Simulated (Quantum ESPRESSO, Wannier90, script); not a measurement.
# TB2J couplings of MnPt against self-consistent energies, part 2 of 2

How well do couplings taken about one state of MnPt predict the energy of another order?

Quantum ESPRESSO, Wannier90 and TB2J; PBE, plane waves, collinear spins.

So far. Step 2 (Collinear state): The run ends ferromagnetic, in the typed pattern. Step 7 (Couplings by TB2J, mesh 9×9×7): A run on the coarser mesh 5×5×5 gave -44.6 meV for the first shell, close to this value; farther shells can move more.

### 8. Order with parallel moments +

Level of this step: PBE plane-wave DFT, collinear spins, PseudoDojo norm-conserving scalar-relativistic potentials (Quantum ESPRESSO).

Each order is converged on its own, with no rigid moments, to test what the couplings predict.

Contents of order.in:

```
&control
  calculation = 'scf', prefix = 'w', outdir = './tmp', pseudo_dir = './pseudo'
/
&system
  ibrav = 0, nat = 2, ntyp = 2
  ecutwfc = 82
  occupations = 'smearing', smearing = 'fd', degauss = 0.003675
  nspin = 2
  starting_magnetization(1) = 0.350
/
&electrons
  conv_thr = 1e-07, mixing_beta = 0.25, mixing_mode = 'local-TF', electron_maxstep = 100
/
CELL_PARAMETERS angstrom
 2.83000000 0.00000000 0.00000000
 0.00000000 2.83000000 0.00000000
 0.00000000 0.00000000 3.66000000
ATOMIC_SPECIES
 Mn 1.0 Mn.upf
 Pt 1.0 Pt.upf
ATOMIC_POSITIONS crystal
 Mn 0.00000000 0.00000000 0.00000000
 Pt 0.50000000 0.50000000 0.50000000
K_POINTS automatic
 11 11 8 0 0 0
```

Run with:

```sh
> OMP_NUM_THREADS=1 mpirun -n 4 pw.x -nk 4 -in order.in > order.out
```

The program printed:

```text
[excerpt: banner, timings and solver notes left out]
[banner, memory and clock lines left out]
     bravais-lattice index     =            0
     lattice parameter (alat)  =       5.3479  a.u.
     unit-cell volume          =     197.8111 (a.u.)^3
     number of atoms/cell      =            2
     number of atomic types    =            2
     number of electrons       =        33.00
[...]
xc contribution           =     -84.30870109 Ry
     ewald contribution        =    -341.51481285 Ry
     total magnetization       =     4.22 Bohr mag/cell
     absolute magnetization    =     4.32 Bohr mag/cell
     convergence has been achieved in   9 iterations
     XML data file, charge density, pseudopotentials, collected wavefunctions
                                        0.00s GPU  (    1437 calls)
                                        0.00s GPU  (    1437 calls)
[key lines of the parts left out:]
!    total energy              =    -479.07313164 Ry
the Fermi energy is    19.5335 ev
```

Wall time 29 s (4 MPI ranks of Arm Neoverse V1, shared host).

The typed signs were kept, and the largest moment is 3.79 μB.

### 9. Order antiferro q=(1/2,1/2,1/2) +−

The next order is run with the same settings on a mesh of roughly like spacing.

Contents of order.in:

```
&control
  calculation = 'scf', prefix = 'w', outdir = './tmp', pseudo_dir = './pseudo'
/
&system
  ibrav = 0, nat = 4, ntyp = 3
  ecutwfc = 82
  occupations = 'smearing', smearing = 'fd', degauss = 0.003675
  nspin = 2
  starting_magnetization(1) = 0.350
  starting_magnetization(2) = -0.350
/
&electrons
  conv_thr = 1e-07, mixing_beta = 0.25, mixing_mode = 'local-TF', electron_maxstep = 100
/
CELL_PARAMETERS angstrom
 5.66000000 0.00000000 0.00000000
 2.83000000 2.83000000 0.00000000
 2.83000000 0.00000000 3.66000000
ATOMIC_SPECIES
 Mn1 1.0 Mn.upf
 Mn2 1.0 Mn.upf
 Pt 1.0 Pt.upf
ATOMIC_POSITIONS crystal
 Mn1 0.00000000 0.00000000 0.00000000
 Mn2 0.50000000 0.00000000 0.00000000
 Pt 0.75000000 0.50000000 0.50000000
 Pt 0.25000000 0.50000000 0.50000000
K_POINTS automatic
 11 11 11 0 0 0
```

The program printed:

```text
[excerpt: banner, timings and solver notes left out]
[banner, memory and clock lines left out]
     bravais-lattice index     =            0
     lattice parameter (alat)  =      10.6958  a.u.
     unit-cell volume          =     395.6221 (a.u.)^3
     number of atoms/cell      =            4
     number of atomic types    =            3
     number of electrons       =        66.00
[...]
xc contribution           =    -168.53661052 Ry
     ewald contribution        =    -683.02962570 Ry
     total magnetization       =     0.00 Bohr mag/cell
     absolute magnetization    =     7.89 Bohr mag/cell
     convergence has been achieved in   9 iterations
     XML data file, charge density, pseudopotentials, collected wavefunctions
                                        0.00s GPU  (    2067 calls)
                                        0.00s GPU  (    2067 calls)
[key lines of the parts left out:]
!    total energy              =    -958.18352756 Ry
the Fermi energy is    19.4696 ev
```

Wall time 4.6 min (4 MPI ranks).

The typed signs were kept, and the largest moment is 3.71 μB.

### 10. Order antiferro q=(0,1/2,0) +−

The next order is run with the same settings on a mesh of roughly like spacing.

This run holds the same structure in another cell (a 5.660 → 2.830 Å, b 4.002 → 5.660 Å, c 4.626 → 3.660 Å, α 64.4 → 90.0°, β 52.3 → 90.0°, γ 45.0 → 90.0°).

order.in: that of step 9 with these lines changed.

```diff
@@ -15,5 +15,5 @@
 CELL_PARAMETERS angstrom
- 5.66000000 0.00000000 0.00000000
- 2.83000000 2.83000000 0.00000000
- 2.83000000 0.00000000 3.66000000
+ 2.83000000 0.00000000 0.00000000
+ 0.00000000 5.66000000 0.00000000
+ 0.00000000 0.00000000 3.66000000
 ATOMIC_SPECIES
@@ -24,6 +24,6 @@
  Mn1 0.00000000 0.00000000 0.00000000
- Mn2 0.50000000 0.00000000 0.00000000
- Pt 0.75000000 0.50000000 0.50000000
- Pt 0.25000000 0.50000000 0.50000000
+ Mn2 0.00000000 0.50000000 0.00000000
+ Pt 0.50000000 0.25000000 0.50000000
+ Pt 0.50000000 0.75000000 0.50000000
 K_POINTS automatic
- 11 11 11 0 0 0
+ 11 6 8 0 0 0
```

The program printed:

```text
[excerpt: banner, timings and solver notes left out]
[banner, memory and clock lines left out]
     bravais-lattice index     =            0
     lattice parameter (alat)  =       5.3479  a.u.
     unit-cell volume          =     395.6221 (a.u.)^3
     number of atoms/cell      =            4
     number of atomic types    =            3
     number of electrons       =        66.00
[...]
xc contribution           =    -168.56372136 Ry
     ewald contribution        =    -683.02962570 Ry
     total magnetization       =     0.00 Bohr mag/cell
     absolute magnetization    =     8.07 Bohr mag/cell
     convergence has been achieved in  10 iterations
     XML data file, charge density, pseudopotentials, collected wavefunctions
                                        0.00s GPU  (    1984 calls)
                                        0.00s GPU  (    1984 calls)
[key lines of the parts left out:]
!    total energy              =    -958.17893576 Ry
the Fermi energy is    19.5447 ev
```

It took 2.7 min on 4 MPI ranks; 11 min of CPU time.

The typed signs were kept, and the largest moment is 3.75 μB.

### 11. Prediction against energy

With E = −Σ J e·e over ordered pairs, the couplings give each order's energy by summing J times the product of the signs. Wavevectors q are fractions of the reciprocal vectors of the primitive cell. Both columns are counted from the first order, in meV a magnetic atom.

| order | largest moment (μB) | self-consistent | from the couplings |
| --- | --- | --- | --- |
| ferro + | 3.79 | 0.0 | 0.0 |
| antiferro q=(1/2,1/2,1/2) +− | 3.71 | -253.5 | -308.5 |
| antiferro q=(0,1/2,0) +− | 3.75 | -222.3 | -316.2 |

### 12. Results

```
energy of antiferro q=(1/2,1/2,1/2) +− above the first order : -253.5 meV self-consistent, -308.5 meV from the couplings
energy of antiferro q=(0,1/2,0) +− above the first order     : -222.3 meV self-consistent, -316.2 meV from the couplings
```

What this shows: For antiferro q=(1/2,1/2,1/2) +− the couplings predict -308.5 meV and the self-consistent runs give -253.5 meV, a ratio of 1.22. For antiferro q=(0,1/2,0) +− the couplings predict -316.2 meV and the self-consistent runs give -222.3 meV, a ratio of 1.42. Of the orders run, antiferro q=(1/2,1/2,1/2) +− lies lowest, which the couplings don't find. The couplings rank the two other orders the wrong way round. The couplings reach to 7.8 Å, describe small rotations about one state, and rest on the on-site splitting alone; TB2J also has known faults with misplaced Wannier centres. Other orders than these were not tried.

[Logs and program files are shortened in this print: banners, set-up blocks, solver, clock and traceback lines can be left out without a mark of their own.]

[Logs are printed without paths, hosts, clocks, repeated set-up lines and the standing remarks that a program may print on its own settings, such as how far it seeks lower states.]

[Hosts, paths, dates, database ids (printed as entryN), source tags and the programs' standing remarks are cut or masked in the printed files.]

[Where a cell is said to come from a database of computed structures, the database is the Materials Project.]

[Lattice constants of own cells that a recipe calls measured were typed without a cited source.]

[This study's Quantum ESPRESSO runs used version 7.5.]
